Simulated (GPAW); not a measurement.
# Near-edge structure at the Se K edge of Cu2Se (Berzelianite, F-43m), part 2 of 3

What does one-electron theory with a core hole give for the Se K edge of Cu2Se (Berzelianite, F-43m)?

GPAW 26.7.0; X-ray absorption from dipole matrix elements to empty bands, plane-wave PAW PBE.

So far. Step 2 (The field without a hole): The mesh shows no gap, so the system is treated as a metal and the core electron is put at the Fermi level (neutral cell). Step 3 (Spectrum without a core hole, ): The program stopped, so this step gives no result.

The database entry behind the starting cell is an old determination (1945), so it need not match the best structure at ambient conditions.

**5. Spectrum with XCH, Se atom 1**

The holes are 7.2 Å apart. In GPAW the data set carries the hole's charge, so charge=0 means a charged cell and charge=-1 a neutral one. The excited electron is kept in the cell, where it fills the lowest empty states and screens the hole. After the field has converged, empty bands are computed with the density fixed and the dipole matrix elements are summed.

The absorber has 4 Cu at 2.53 Å and 6 Cu at 2.92 Å (10-fold, site symmetry -43m).

The input, xas.py:

```python
import numpy as np
from ase import Atoms
from ase.parallel import parprint, paropen
from gpaw import GPAW, PW, FermiDirac, Mixer, MixerDif, setup_paths
from gpaw.test import gen
setup_paths.insert(0, '.')
gen('Se', name='fch1s', xcname='PBE', corehole=(1, 0, 1), write_xml=True)
from gpaw.mpi import world
world.barrier()

atoms = Atoms('Se6Cu12',
    cell=[[2.92, 5.84, 2.92],
     [5.84, -2.92, -2.92],
     [2.92, 2.92, -5.84]],
    scaled_positions=[[0, 0, 0],
     [0.5, 0.16666667, 0.16666667],
     [0, 0.33333333, 0.33333333],
     [0.5, 0.5, 0.5],
     [0, 0.66666667, 0.66666667],
     [0.5, 0.83333333, 0.83333333],
     [0.75, 0.25, 0.75],
     [0.25, 0.41666667, 0.91666667],
     [0.75, 0.58333333, 0.08333333],
     [0.25, 0.75, 0.25],
     [0.75, 0.91666667, 0.41666667],
     [0.25, 0.08333333, 0.58333333],
     [0.125, 0.375, 0.625],
     [0.625, 0.54166667, 0.79166667],
     [0.125, 0.70833333, 0.95833333],
     [0.625, 0.875, 0.125],
     [0.125, 0.04166667, 0.29166667],
     [0.625, 0.20833333, 0.45833333]],
    pbc=True)
atoms.calc = calc = GPAW(legacy_gpaw=True, mode=PW(430), xc='PBE', setups={0: 'fch1s'},
    kpts={'size': (3, 3, 3), 'gamma': True}, occupations=FermiDirac(0.1),
    charge=-1, mixer=Mixer(0.1, 5, 50), maxiter=150,
    convergence={'density': 0.0001}, txt='scf.txt')
energy = atoms.get_potential_energy() + calc.get_reference_energy()
ef = calc.get_fermi_level()
out = dict(energy=energy, fermi=ef, forces=atoms.get_forces().tolist())
parprint(f'all-electron energy {energy:.4f} eV, Fermi level {ef:.4f} eV')
ev = np.array([[calc.get_eigenvalues(k, s) for k in range(len(calc.get_ibz_k_points()))] for s in range(calc.get_number_of_spins())])
out['homo'], out['lumo'], out['counts'] = ev[ev < ef].max(), ev[ev > ef].min(), sorted(set((ev < ef).sum((0, 2)).tolist()))
out['filled'] = (ev[:, 0] < ef).sum(1).tolist()

from ase.units import Ha
from gpaw.xas import dipole_matrix_elements
nb = int(calc.get_number_of_electrons() / 2) + 180
top, nb = nb, nb + 8 + nb // 12
nscf = calc.fixed_density(kpts={'size': (3, 3, 3), 'gamma': True}, nbands=nb,
    convergence={'bands': top, 'eigenstates': 1e-5}, maxiter=60, txt='nscf.txt')
cell = atoms.cell.array
ops = [cell.T @ U.T @ np.linalg.inv(cell.T) for U in nscf.wfs.kd.symmetry.op_scc]
E = np.arange(-6, 34, 0.1)
fwhm = np.interp(E, [4, 25], [2.33, 3.5])
Y, X, zero, highest = 0, 0, 1e9, 1e9
for spin in range(nscf.get_number_of_spins()):
    wfs = nscf.wfs
    A = dipole_matrix_elements(wfs.setups[0])
    eps = np.zeros((wfs.kd.nibzkpts, nb))
    d = np.zeros((3, A.shape[1], wfs.kd.nibzkpts, nb), complex)
    for kpt in wfs.kpt_u:
        if kpt.s == spin and 0 in kpt.P_ani:
            eps[kpt.k] = kpt.eps_n * Ha
            d[:, :, kpt.k] = (kpt.weight * wfs.nspins / 2) ** 0.5 * np.inner(A, kpt.P_ani[0])
    world.sum(eps)
    world.sum(d)
    T = np.einsum('amkn,bmkn->abkn', d, d.conj()).real
    T = sum(np.einsum('ai,ijkn,bj->abkn', R, T, R) for R in ops) / len(ops)
    empty = eps > ef
    zero, highest = min(zero, eps[empty].min()), min(highest, eps[:, top - 1].min())
    lines = [(eps, T, empty)] if spin == 0 else lines + [(eps, T, empty)]
for eps, T, empty in lines:
    f = np.einsum('aakn->akn', T).reshape(3, -1)
    x = eps.ravel() - zero
    w = np.interp(x, E, fwhm) / 2.35482
    g = np.exp(-0.5 * ((E[:, None] - x) / w) ** 2) / (w * (2 * np.pi) ** 0.5)
    Y = Y + (f * empty.ravel()) @ g.T
    X = X + (f * ~empty.ravel()) @ g.T
out.update(E=E.round(2).tolist(), xas=Y.tolist(), xes=X.tolist(), zero=zero, valid=highest - zero, nk=len(eps), nb=nb)
for i in range(0, len(E), 10):
    parprint(f'{E[i]:7.2f}', *(f'{v:10.3e}' for v in Y[:, i]))
import json
with paropen('out.json', 'w') as f:
    json.dump(out, f)
```

Launch:

```bash
$ OMP_NUM_THREADS=1 mpirun -n 4 gpaw python xas.py
```

Numbers of over 12 decimals in the logs are rounded to 6 here.

The log of the run:

```text
Input parameters:
  charge: -1
  convergence: {density: 0.0001}
  kpts: {gamma: True,
         size: (3, 3, 3)}
  maxiter: 150
  mixer: {backend: pulay,
          beta: 0.1,
          method: separate,
          nmaxold: 5,
          weight: 50}
  mode: {ecut: 430.0,
         name: pw}
  occupations: {fixmagmom: False,
                name: fermi-dirac,
                width: 0.1}
  setups: {0: fch1s}
  xc: PBE

Initialize ...

[... PAW data sets ...]

Reference energy: -924175.307967  # eV

Spin-paired calculation

[... convergence settings ...]
Symmetries present (total): 2
  [... symmetry matrices ...]

27 k-points: 3 x 3 x 3 Monkhorst-Pack grid
10 k-points in the irreducible part of the Brillouin zone
       k-points in crystal coordinates                weights
   0:     0.00000000    0.00000000    0.00000000          1/27
   1:     0.00000000    0.33333333   -0.33333333          2/27
   2:     0.00000000    0.33333333    0.00000000          4/27
   3:     0.00000000    0.33333333    0.33333333          2/27
   4:     0.33333333   -0.33333333    0.33333333          2/27
   5:     0.33333333    0.00000000    0.00000000          2/27
   6:     0.33333333    0.00000000    0.33333333          4/27
   7:     0.33333333    0.33333333   -0.33333333          2/27
   8:     0.33333333    0.33333333    0.00000000          4/27
   9:     0.33333333    0.33333333    0.33333333          4/27

Wave functions: Plane wave expansion
  Cutoff energy: 430.000 eV
  Number of coefficients (min, max): 6019, 6080
  Pulay-stress correction: 0.000000 eV/Ang^3 (de/decut=0.000000)
  Using FFTW library
  Wavefunction extrapolation:
    Improved wavefunction reuse through dual PAW basis

Occupation numbers: Fermi-Dirac:
  width: 0.1000  # eV

Eigensolver
   Davidson(niter=2)

Densities:
  Coarse grid: 35*35*35 grid
  Fine grid: 70*70*70 grid
  Total Charge: 0.000000

Density mixing:
  Method: separate
  Backend: pulay
  Linear mixing parameter: 0.1
  old densities: 5
  Width of damping distribution: 1.1
  Damping of long wavelength oscillations: 50

[... Hamiltonian set-up ...]
Number of atoms: 18
Number of atomic orbitals: 132
Number of bands in calculation: 106
Number of valence electrons: 169
Bands to converge: occupied

... initialized

Initializing position-dependent things.

Density initialized from atomic densities
Creating initial wave functions:
  106 bands from LCAO basis set

                Se     Cu
                    Cu
       Se                Cu
            Cu            Cu
                Cu     Se     Cu
                           Cu
              Se     Cu
                   Cu
                       Cu     Se
                     Se
                          Cu

Atomic positions and initial magnetic moments

Positions:
   0 Se     0.000000    0.000000    0.000000    ( 0.0000,  0.0000,  0.0000)
   1 Se     2.920000    2.920000   -0.000000    ( 0.0000,  0.0000,  0.0000)
   2 Se     2.920000    0.000000   -2.920000    ( 0.0000,  0.0000,  0.0000)
   3 Se     5.840000    2.920000   -2.920000    ( 0.0000,  0.0000,  0.0000)
   4 Se     5.840000   -0.000000   -5.840000    ( 0.0000,  0.0000,  0.0000)
   5 Se     8.760000    2.920000   -5.840000    ( 0.0000,  0.0000,  0.0000)
   6 Cu     5.840000    5.840000   -2.920000    ( 0.0000,  0.0000,  0.0000)
[...]
15 Cu     7.300000    1.460000   -1.460000    ( 0.0000,  0.0000,  0.0000)
  16 Cu     1.460000    1.460000   -1.460000    ( 0.0000,  0.0000,  0.0000)
  17 Cu     4.380000    4.380000   -1.460000    ( 0.0000,  0.0000,  0.0000)

Unit cell:
           periodic     x           y           z      points  spacing
  1. axis:    yes    2.920000    5.840000    2.920000    35     0.1927
  2. axis:    yes    5.840000   -2.920000   -2.920000    35     0.1692
  3. axis:    yes    2.920000    2.920000   -5.840000    35     0.1692

  Lengths:   7.152510   7.152510   7.152510
  Angles:   60.000000  80.405932  99.594068

Effective grid spacing dv^(1/3) = 0.1910

iter:   1   -84.804228
iter:   2   -75.924330   -1.09  -1.23
iter:   3   -73.319420   -1.25  -1.43
iter:   4   -73.110252   -2.27  -1.62
iter:   5   -73.040175   -2.77  -1.72
iter:   6   -73.047085c  -2.39  -1.91
iter:   7   -72.960242   -2.98  -2.63
iter:   8   -72.958961   -4.06  -2.98
iter:   9   -72.958815c  -4.64  -3.04
iter:  10   -72.958824c  -5.33  -3.25
iter:  11   -72.958710c  -5.35  -3.51
iter:  12   -72.958706c  -5.72  -3.67
iter:  13   -72.958697c  -6.23  -3.89
iter:  14   -72.958692c  -7.28  -4.04c
iter:  15   -72.958694c  -6.87  -4.08c
iter:  16   -72.958707c  -7.22  -4.37c
iter:  17   -72.958704c  -8.07c -4.83c

Converged after 17 iterations.

Dipole moment: (-4.900990, -4.148597, -4.900990) |e|*Ang

Energy contributions relative to reference atoms: (reference = -924175.307967)

Kinetic:        -36.938979
Potential:      +14.987536
External:        +0.000000
XC:             -52.320207
Entropy (-ST):   -0.123168
Local:           +1.374529
SIC:             +0.000000
--------------------------
Free energy:    -73.020288
Extrapolated:   -72.958704

Showing only first 2 kpts
 Kpt  Band  Eigenvalues  Occupancy
  0    82      6.45832    1.99903
  0    83      6.66059    1.99272
  0    84      6.66160    1.99264
  0    85      7.53616    0.08265

  1    82      6.48658    1.99872
  1    83      6.50057    1.99853
  1    84      7.38878    0.31679
[...]
Fermi level: 7.22176

No gap
No difference between direct/indirect transitions

Forces in eV/Ang:
  0 Se   -0.00075   -0.00601   -0.00075
  1 Se   -0.09694   -0.00718    0.09459
  2 Se   -0.03217   -0.01478    0.01315
  3 Se   -0.00276    0.00403   -0.00276
  4 Se    0.01315   -0.01478   -0.03217
  5 Se    0.09459   -0.00718   -0.09694
  6 Cu   -0.01741   -0.29813   -0.01741
[...]
15 Cu   -0.29296   -0.31604   -0.29296
 16 Cu    0.29178    0.30899   -0.25689
 17 Cu    0.00110    0.00460   -0.02371
Scalar-relativistic atomic PBE calculation for Se (Selenium, Z=34)
Core hole in 1s state (1s occupation: 1.0)
600 radial gridpoints.
|------------------------------------------------|
|------------------------------------------------|
[... the atom generator's iteration count ...]

Energy contributions:
-------------------------
Kinetic:    +1995.332652
XC:           -77.338929
Potential:  -3880.415820
-------------------------
Total:      -1962.422097

state      eigenvalue         ekin         rmax
-----------------------------------------------
1s^1.0 :  -474.645999   596.265971        0.029
2s^2.0 :   -62.888667   119.745014        0.161
2p^6.0 :   -56.461753   117.818727        0.128
3s^2.0 :    -8.979962    28.652734        0.489
3p^6.0 :    -6.776424    26.375695        0.482
3d^10.0:    -2.889029    21.572423        0.430
4s^2.0 :    -1.099374     4.413458        1.422
4p^4.0 :    -0.643622     3.138376        1.627
-----------------------------------------------
(units: Bohr and Hartree)

Generating PAW setup
Kinetic energy of the core from tauc = 1996.400626
Cutoffs:
rc(s)=1.600
rc(p)=1.900
rc(d)=1.600
rc(vbar)=1.440
rc(comp)=1.600
rc(nct)=1.900

Kinetic energy of the core states: 1973.952231
Charge: 1.0
Core electrons: 27.0
Valence electrons: 6.0
Pseudo-core charge: 0.683671
Shape function alpha=3.906
Pseudo-electron charge 7.110734
state    eigenvalue         norm
--------------------------------
4s(2) :    -1.099374     1.141074
*s    :    -0.099374
4p(4) :    -0.643622     1.036229
*p    :     0.356378
*d    :     0.000000
--------------------------------

Diagonalizing with gridspacing h=0.050

state   all-electron     PAW
-------------------------------
4s:      -1.099374    -1.100023
4p:      -0.643622    -0.644201
*d:                   -0.133486
*f:                   -0.018142
-------------------------------
all-electron energy -924248.2667 eV, Fermi level 7.2218 eV
[...]
31.00  9.250e-08  9.135e-08  9.250e-08
  32.00  8.382e-08  8.410e-08  8.382e-08
  33.00  7.645e-08  7.803e-08  7.645e-08
```

It took 3.6 min on 4 MPI ranks of Arm Neoverse V2, shared host; peak memory 0.43 GiB; 14 min of CPU time.

The Se K spectrum, Se atom 1, excited-electron core hole (neutral cell) (energy from the lowest empty level; intensity scaled to a mean of 1 over the first 20 eV):

```csv
E (eV),intensity
-2.0,0.02
-1.5,0.07
-1.0,0.16
-0.5,0.33
0.0,0.56
0.5,0.82
1.0,1.07
1.5,1.29
2.0,1.49
2.5,1.67
3.0,1.84
3.5,1.95
4.0,1.96
4.5,1.86
5.0,1.68
5.5,1.48
6.0,1.29
6.5,1.13
7.0,0.98
7.5,0.81
8.0,0.64
8.5,0.50
9.0,0.41
9.5,0.39
10.0,0.42
10.5,0.49
11.0,0.58
11.5,0.66
12.0,0.74
12.5,0.82
13.0,0.89
13.5,0.95
14.0,1.00
14.5,1.01
15.0,1.00
15.5,0.95
16.0,0.90
16.5,0.85
17.0,0.80
17.5,0.77
18.0,0.76
18.5,0.76
19.0,0.77
19.5,0.79
20.0,0.83
20.5,0.86
21.0,0.90
21.5,0.95
22.0,0.99
22.5,1.02
23.0,1.04
23.5,1.05
24.0,1.04
24.5,1.01
25.0,0.98
25.5,0.94
26.0,0.91
26.5,0.88
27.0,0.88
27.5,0.89
28.0,0.92
28.5,0.96
29.0,1.01
29.5,1.05
30.0,1.07
30.5,1.06
31.0,1.04
31.5,0.99
```

Main maxima below 30 eV (height): 3.8 eV (1.97), 14.4 eV (1.01) and 23.4 eV (1.05). A K edge sees empty p states on the absorber.

The energy difference (zero at 12694 eV) isn't read as a photon energy: for so heavy an absorber the terms left out (the hole's spin, the functional's error) amount to tens of eV or more.

**6. Spectrum with HCH, Se atom 1**

The holes are 7.2 Å apart. The data set carries half a charge, which charge=0 leaves uncompensated but for the background. Half a hole is Slater's transition state, a compromise that weakens the attraction. After the field has converged, empty bands are computed with the density fixed and the dipole matrix elements are summed.

Changed against the first core-hole run: core hole from full to half.

Changes to xas.py since step 5:

```diff
@@ -6,3 +6,3 @@
 setup_paths.insert(0, '.')
-gen('Se', name='fch1s', xcname='PBE', corehole=(1, 0, 1), write_xml=True)
+gen('Se', name='hch1s', xcname='PBE', corehole=(1, 0, 0.5), write_xml=True)
 from gpaw.mpi import world
@@ -33,5 +33,5 @@
     pbc=True)
-atoms.calc = calc = GPAW(legacy_gpaw=True, mode=PW(430), xc='PBE', setups={0: 'fch1s'},
+atoms.calc = calc = GPAW(legacy_gpaw=True, mode=PW(430), xc='PBE', setups={0: 'hch1s'},
     kpts={'size': (3, 3, 3), 'gamma': True}, occupations=FermiDirac(0.1),
-    charge=-1, mixer=Mixer(0.1, 5, 50), maxiter=150,
+    charge=0, mixer=Mixer(0.1, 5, 50), maxiter=150,
     convergence={'density': 0.0001}, txt='scf.txt')
```

The log of the run:

```text
Input parameters:
  convergence: {density: 0.0001}
  kpts: {gamma: True,
         size: (3, 3, 3)}
  maxiter: 150
  mixer: {backend: pulay,
          beta: 0.1,
          method: separate,
          nmaxold: 5,
          weight: 50}
  mode: {ecut: 430.0,
         name: pw}
  occupations: {fixmagmom: False,
                name: fermi-dirac,
                width: 0.1}
  setups: {0: hch1s}
  xc: PBE

Initialize ...

[...]
*p    :     0.571307
*d    :     0.000000
--------------------------------

Diagonalizing with gridspacing h=0.050

state   all-electron     PAW
-------------------------------
4s:      -0.855095    -0.855670
4p:      -0.428693    -0.429164
*d:                   -0.025957
*f:                    0.030230
-------------------------------
all-electron energy -930649.8640 eV, Fermi level 6.8354 eV
[...]
32.00  9.292e-08  9.211e-08  9.292e-08
  33.00  8.429e-08  8.490e-08  8.429e-08
[key lines of the parts left out:]
Converged after 16 iterations.
Dipole moment: (-4.916484, -4.145738, -4.916484) |e|*Ang
Free energy:    -70.501220
Fermi level: 6.83537
```

Wall time 3.5 min (4 MPI ranks); peak memory 0.43 GiB.

```csv
E (eV),first run,this run
-2.0,0.02,0.01
-1.0,0.16,0.10
0.0,0.56,0.41
1.0,1.07,0.86
2.0,1.49,1.24
3.0,1.84,1.61
4.0,1.96,1.94
5.0,1.68,1.94
6.0,1.29,1.61
7.0,0.98,1.25
8.0,0.64,0.86
9.0,0.41,0.52
10.0,0.42,0.41
11.0,0.58,0.51
12.0,0.74,0.66
13.0,0.89,0.79
14.0,1.00,0.91
15.0,1.00,0.97
16.0,0.90,0.92
17.0,0.80,0.81
18.0,0.76,0.74
19.0,0.77,0.73
20.0,0.83,0.76
21.0,0.90,0.82
22.0,0.99,0.89
23.0,1.04,0.96
24.0,1.04,0.99
25.0,0.98,0.96
26.0,0.91,0.90
27.0,0.88,0.85
28.0,0.92,0.85
29.0,1.01,0.92
30.0,1.07,1.00
31.0,1.04,1.02
```

The scaled spectrum changes by 13 % r.m.s. A shift of +0.6 eV leaves 5 %. The highest intensity below 24 eV goes from 3.8 eV (1.97) to 4.4 eV (2.00).

**7. Reference energy of the cell**

The cell and mesh change for the next run, so it gets a reference energy of its own.

The input, scf.py:

```python
import numpy as np
from ase import Atoms
from ase.parallel import parprint, paropen
from gpaw import GPAW, PW, FermiDirac, Mixer, MixerDif, setup_paths
from gpaw.test import gen
setup_paths.insert(0, '.')
gen('Se', name='nch1s', xcname='PBE', corehole=(1, 0, 0), write_xml=True)
from gpaw.mpi import world
world.barrier()

atoms = Atoms('SeCu2',
    cell=[[0, 2.92, 2.92],
     [2.92, 0, 2.92],
     [2.92, 2.92, 0]],
    scaled_positions=[[0, 0, 0],
     [0.5, 0.5, 0.5],
     [0.75, 0.75, 0.75]],
    pbc=True)
atoms.calc = calc = GPAW(legacy_gpaw=True, mode=PW(430), xc='PBE', setups={0: 'nch1s'},
    kpts={'size': (5, 5, 5), 'gamma': True}, occupations=FermiDirac(0.1),
    charge=0, mixer=Mixer(0.1, 5, 50), maxiter=150,
    convergence={'density': 0.0001}, txt='scf.txt')
energy = atoms.get_potential_energy() + calc.get_reference_energy()
ef = calc.get_fermi_level()
out = dict(energy=energy, fermi=ef, forces=atoms.get_forces().tolist())
parprint(f'all-electron energy {energy:.4f} eV, Fermi level {ef:.4f} eV')
ev = np.array([[calc.get_eigenvalues(k, s) for k in range(len(calc.get_ibz_k_points()))] for s in range(calc.get_number_of_spins())])
out['homo'], out['lumo'], out['counts'] = ev[ev < ef].max(), ev[ev > ef].min(), sorted(set((ev < ef).sum((0, 2)).tolist()))
out['filled'] = (ev[:, 0] < ef).sum(1).tolist()
import json
with paropen('out.json', 'w') as f:
    json.dump(out, f)
```

Launch:

```bash
$ OMP_NUM_THREADS=1 mpirun -n 4 gpaw python scf.py
```

The log of the run:

```text
Input parameters:
  convergence: {density: 0.0001}
  kpts: {gamma: True,
         size: (5, 5, 5)}
  maxiter: 150
  mixer: {backend: pulay,
          beta: 0.1,
          method: separate,
          nmaxold: 5,
          weight: 50}
  mode: {ecut: 430.0,
         name: pw}
  occupations: {fixmagmom: False,
                name: fermi-dirac,
                width: 0.1}
  setups: {0: nch1s}
  xc: PBE

Initialize ...

[...]
4s(2) :    -0.634914     1.091049
*s    :     0.365086
4p(4) :    -0.239319     1.027021
*p    :     0.760681
*d    :     0.000000
--------------------------------

Diagonalizing with gridspacing h=0.050

state   all-electron     PAW
-------------------------------
4s:      -0.634914    -0.635422
4p:      -0.239319    -0.239692
*d:                    0.039336
*f:                    0.072876
-------------------------------
all-electron energy -156156.9822 eV, Fermi level 6.8281 eV
[key lines of the parts left out:]
Converged after 15 iterations.
Dipole moment: (2.316696, 2.316696, 2.316696) |e|*Ang
Free energy:    -10.559154
Fermi level: 6.82808
```

Wall time 3.9 s (4 MPI ranks); peak memory 0.16 GiB; 15 s of CPU time.

(Part 2 of 3 ends here.)

[Banner, clock and machine lines of the logs are left out without a mark of their own.]

[Logs are printed without paths, hosts, clocks, repeated set-up lines and the standing remarks that a program may print on its own settings, such as how far it seeks lower states.]

[Hosts, paths, dates, database ids (printed as entryN), source tags and the programs' standing remarks are cut or masked in the printed files.]

[Lists of maxima count a maximum above −3 eV only where it reaches 4 % of the highest in the window and stands out from its surroundings by 2 % of it (1.5 % where it reaches 55 %); shoulders and weaker maxima are passed over, and of the rest the first, up to two pre-edge ones and the few strongest are named.]
